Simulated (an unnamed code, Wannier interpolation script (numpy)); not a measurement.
# LiPb: Hall response under strain, part 2 of 2

Aim: follow the Hall conductivities of LiPb as the cell is strained.

unnamed code; LDA, plane waves, spinors with spin–orbit coupling; Wannier interpolation.

So far. Step 6 (Overlaps and projections): The run wrote the overlaps, projections and energies for the next step. Step 8 (Self-consistent run, the unnamed code): The run, held to time reversal, converged; its Fermi energy lies at 8.62 eV on this program's zero.

The database entry behind the starting cell is an old determination (1941), so it need not match the best structure at ambient conditions.

### 9. Wannier functions

Level of this step: LDA plane-wave DFT on spinors with spin-orbit coupling, PAW potentials; Wannier functions (unnamed code).

The Wannier step is made anew for this run.

Trial orbitals: Li 2s, Li 2p, Pb 6s and Pb 6p (16 spinor functions). The windows are counted from the Fermi energy of the run before: outer to 33.2 eV above it, frozen to 3.0 eV.

input.yaml reads:

```yaml
crystal:
  lattice:
    - [3.45010227, 0.0, 0.0]
    - [0.0, 3.45010227, 0.0]
    - [0.0, 0.0, 3.45010227]
  atoms:
    - { symbol: Li, position: [0.5, 0.5, 0.5] }
    - { symbol: Pb, position: [0.0, 0.0, 0.0] }
kpoints:
  mp_grid: { grid: [6, 6, 6] }
scf:
  occupations: { method: fermi_dirac, width: 0.05 }
  n_extra_bands: 13
  max_iter: 120
hamiltonian:
  xc: lda
magnetization:
  noncollinear: true
  spin_orbit: true
checkpoint:
  read: ck
output:
  wannier:
    kmesh: [4, 4, 4]
    projections:
      - { species: Li, l: s, shell: 2 }
      - { species: Li, l: p, shell: 2 }
      - { species: Pb, l: s, shell: 6 }
      - { species: Pb, l: p, shell: 6 }
    seedname: w
    disentanglement:
      window: [-2.16, 41.8]
      frozen_window: [-2.16, 11.62]
      conv_tol: 1.0e-07
      mix: 0.5
    minimise: true
    conv_tol: 1.0e-05
    max_iter: 1500
    write_tb: true
```

The run is started by

```sh
> dft run input.yaml --threads 4 --pin off --max-ram 9216MiB --backend cpu --events-out ev --progress --plain --runs-dir out
```

Numbers of over 12 decimals in the logs are rounded to 6 here.

The log of the run:

```text
[...]
Crystal: 2 atoms, lattice volume = 41.067 Å³
Basis set: ecut = 420 eV, 799 PW (Γ)
Bands: 30, of which v1, the nominal top of the filled ones, is band 17 counted from 1 (16 counted from 0)
Symmetry: 48 space group operations + 48 with time reversal
[...]
k-points: 20 of 216
Projection manifold: j_resolved (fully-relativistic pseudo-atomic orbitals)
[...]
WARN: <dir> 402 periodic images of 372 elements of H(R) lie 4.88e-4 to 1.95e-3 Å beyond their element's nearest image, near the 9.77e-4 Å window within which an element is shared among its images; whether they share it moves the interpolated H(k) by 5.0e-2 eV (Frobenius norm, root mean square over the Brillouin zone); at the model's own mesh points H(k) does not change
[key lines of the parts left out:]
SCF converged after 2 iterations
Magnetization: |M| = 0.0000 μB,  M = (+0.0000, +0.0000, +0.0000) μB
Free energy (F): -11841.632199 eV
Fermi energy:    8.620069 eV
```

It took 8.5 s on 4 threads of Intel Xeon Platinum 8488C (Sapphire Rapids), shared host; peak memory 0.68 GiB.

Numbers from this step:

* gauge-invariant spread: 18.64 Å²
* total spread: 24.44 Å²
* line searches of the spread: 38
* subspace iterations: 83
* mean miss of frozen states between mesh points: 0.1094 eV

The run warns that some states missed the solver's threshold; the test on the path below shows whether that reached the model.

### 10. Sums over the zone

The script again builds its own model from the overlaps and sums it.

berry.in reads:

```
seed = w
model = projections
fermi_energy = 8.62004
temperature = 300
threads = 4
electrons = 5
meshes = 28 28 28  60 60 60  92 92 92
reduce_mesh = true
outer_window = -2.16 41.44
frozen_window = -2.16 11.62
subspace_iterations = 15
spread_steps = 150
start = atomic
broadening = 0.1
bands_file = bands.tsv
path = 0 0 0  0 0.5 0  0.5 0.5 0  0 0 0  0.5 0.5 0.5  0 0.5 0
check_window = 1.5
```

The run is started by

```sh
> python berry.py berry.in
```

The log of the run:

```text
Wannier interpolation of Berry-phase quantities

 bands 76, functions 16, k-points 64 (4 4 4), neighbours 6
 states in the outer window: 48 to 62; frozen: 4 to 14
 subspace: Omega_I = 18.2205 A^2 after 15 iterations; least singular value of the projections 1.46e-01; spread descent 15 steps; share on the trial orbitals 0.9721
 total spread 28.6881 A^2
   n      centre (A)                     spread (A^2)
   1    1.7251    1.7251    1.7251     2.0469
   2    1.7251    1.7251    1.7251     2.0469
   3    1.7251    1.7251    1.7251     1.5743
   4    1.7251    1.7251    1.7251     1.5743
   5    1.7251    1.7251    1.7251     1.5743
   6    1.7251    1.7251    1.7251     1.5743
[...]
sums are averaged over 96 operations of the point group (48 with time reversal)
 Fermi level of the model for 5 electrons at 300 K: 8.7865 eV (+167 meV from the typed one)

 bands on the path within 1.5 eV of the Fermi level: miss against the run's own, r.m.s. 143.2 meV, largest 389 meV (296 levels)
 model ready after 3 s

 anomalous Hall conductivity at the Fermi level (S/cm)
   mesh            T = 0: yz          zx          xy    |  T: yz          zx          xy       seconds   points summed
   28   28   28          0.0         0.0         0.0  |         0.0         0.0         0.0       3.0     21952
   60   60   60          0.0         0.0         0.0  |         0.0         0.0         0.0       1.2      7680
   92   92   92          0.0         0.0         0.0  |         0.0         0.0         0.0       3.2     23296
 mesh 28 28 28: spin Hall z:xy x:yz y:zx    -196.7    -196.7    -196.7; orbital     420.5     420.5     420.5; Nernst   0.000   0.000   0.000
 mesh 60 60 60: spin Hall z:xy x:yz y:zx    -206.2    -206.2    -206.2; orbital     404.3     404.3     404.3; Nernst   0.000   0.000   0.000
 mesh 92 92 92: spin Hall z:xy x:yz y:zx    -203.1    -203.1    -203.1; orbital     407.5     407.5     407.5; Nernst   0.000   0.000   0.000
 largest part removed by the averaging on the shifted mesh 28 28 28 (noise of model and mesh): ahc 0, shc 14, ohc 7

 at the Fermi level, T = 300 K: states below 4.999, density of states 0.641 /eV a cell
[...]
plasma energies xx yy zz (eV):    8.707    8.707    8.707
[...]
spin Hall conductivity ((hbar/e) S/cm); rows current, columns field
   x         0.0        0.0        0.0
             0.0        0.0     -203.1
             0.0      203.1        0.0
   y         0.0        0.0      203.1
             0.0        0.0        0.0
          -203.1        0.0        0.0
   z         0.0     -203.1        0.0
           203.1        0.0        0.0
             0.0        0.0        0.0
 orbital (atom-centred) Hall conductivity ((hbar/e) S/cm); rows current, columns field
   x         0.0        0.0        0.0
             0.0        0.0      407.5
             0.0     -407.5        0.0
   y         0.0        0.0     -407.5
             0.0        0.0        0.0
           407.5        0.0        0.0
   z         0.0      407.5        0.0
          -407.5        0.0        0.0
             0.0        0.0        0.0
[...]
done after 10 s
```

It took 10 s on 4 threads; peak memory 0.22 GiB; 33 s of CPU time.

The model misses the run's bands near the Fermi energy by more than 50 meV r.m.s. or 400 meV, so its sums are not taken as properties.

This step gave:

```
least singular value of the projections            : 0.1463
miss along the path near the Fermi energy, r.m.s.  : 0.1432 eV
miss along the path near the Fermi energy, largest : 0.3886 eV
```

### 11. Outcome

| Quantity | Value |
| --- | --- |
| comparison | none obtained |

Fewer than two runs gave values that stand (unstrained: the model missed its limits, axial strain +0.040: the model missed its limits and volume strain -0.060: the model missed its limits), so the series gives no comparison.

[Logs and program files are shortened in this print: banners, set-up blocks, solver, clock and traceback lines can be left out without a mark of their own.]

[Logs are printed without paths, hosts, clocks, repeated set-up lines and the standing remarks that a program may print on its own settings, such as how far it seeks lower states.]

[Hosts, paths, dates, database ids (printed as entryN), source tags and the programs' standing remarks are cut or masked in the printed files.]

[Where a cell is said to come from a database of computed structures, the database is the Materials Project.]

[Lattice constants of own cells that a recipe calls measured were typed without a cited source.]
